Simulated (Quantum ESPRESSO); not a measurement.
## Mg2Sn (Fm-3m): zone-centre phonons

It takes space group Fm-3m (No. 225, cubic). Conventional cell: a = 6.666 Å, b = 6.666 Å, c = 6.666 Å, α = 90.00°, β = 90.00°, γ = 90.00°. Mg has 4 Sn at 2.89 Å nearest. Nearest to Sn lie 8 Mg at 2.89 Å. Farther neighbours are not listed.

```xyz
3
Lattice="0.0000 3.3332 3.3332 3.3332 0.0000 3.3332 3.3332 3.3332 0.0000" Properties=species:S:1:pos:R:3 pbc="T T T"
Mg    1.6666    1.6666    1.6666
Mg    4.9999    4.9999    4.9999
Sn    0.0000    0.0000    0.0000
```

```
method                                                                 : DFT LDA, scalar-relativistic, plane waves, PseudoDojo norm-conserving pseudopotentials
program                                                                : Quantum ESPRESSO 7.5
settings of one run                                                    : cutoff 84 Ry, 10×10×10 k-mesh, Marzari-Vanderbilt occupations, smearing width 0.02 Ry, response threshold 1.00e-18, q point (0, 0, 0)
notes                                                                  : The database entry behind the starting cell differs from later determinations by our own check (about 0.4 % short). These are harmonic frequencies at zero temperature: anharmonic shifts and linewidths and thermal expansion are left out. In a metal the frequencies hang on the k mesh and the smearing, most of all near Kohn anomalies.
space group after relaxation                                           : Fm-3m
volume per atom                                                        : 24.7 Å³
highest optical zone-centre mode (no LO-TO term)                       : 220.5 cm⁻¹
lowest optical zone-centre mode                                        : 195.6 cm⁻¹
imaginary optical modes at the zone centre (no q mesh in this session) : none
```

At the LDA level the optical modes of Mg2Sn (Fm-3m) at the zone centre run from 196 to 220 cm⁻¹. Of the 6 optical modes, 3 are infrared active alone and 3 are Raman active alone; inversion symmetry keeps the two sets apart.

Measured cost of this study's runs, whether or not they are used above (LDA, Mg2Sn, 3 atoms), on shared hosts:

| program | run | k-mesh | cutoff | hardware | runs | wall time |
| --- | --- | --- | --- | --- | --- | --- |
| Quantum ESPRESSO's pw.x | SCF | 6×6×6 | 84 Ry | 4 MPI ranks of Arm Neoverse V2 | 1 | 7.6 s |
| Quantum ESPRESSO's pw.x | cell relaxation | 10×10×10 | 101 Ry | 4 MPI ranks of Arm Neoverse V2 | 1 | 2.4 min |
| Quantum ESPRESSO's pw.x | SCF | 10×10×10 | 84 Ry | 4 MPI ranks of Arm Neoverse V2 | 1 | 27 s |
| Quantum ESPRESSO's ph.x | phonons by linear response | 10×10×10 | 84 Ry | 4 MPI ranks of Arm Neoverse V2 | 1 | 14 min |
| Quantum ESPRESSO's dynmat.x | zone-centre modes, IR and Raman | 10×10×10 | 84 Ry | 1 thread of Arm Neoverse V2 | 2 | 0.47 to 0.48 s each |
| Quantum ESPRESSO's dynmat.x | zone-centre modes, IR and Raman (altered settings) | 10×10×10 | 84 Ry | 1 thread of Arm Neoverse V2 | 1 | 0.47 s |

Each time is that of one step. Some steps read the files of earlier runs, which need not all be listed here.

[Host names and launcher messages were left out of these logs when they were recorded.]

[Logs are printed without paths, hosts, clocks, repeated set-up lines and the standing remarks that a program may print on its own settings, such as how far it seeks lower states.]

[Hosts, paths, dates, database ids (printed as entryN), source tags and the programs' standing remarks are cut or masked in the printed files.]
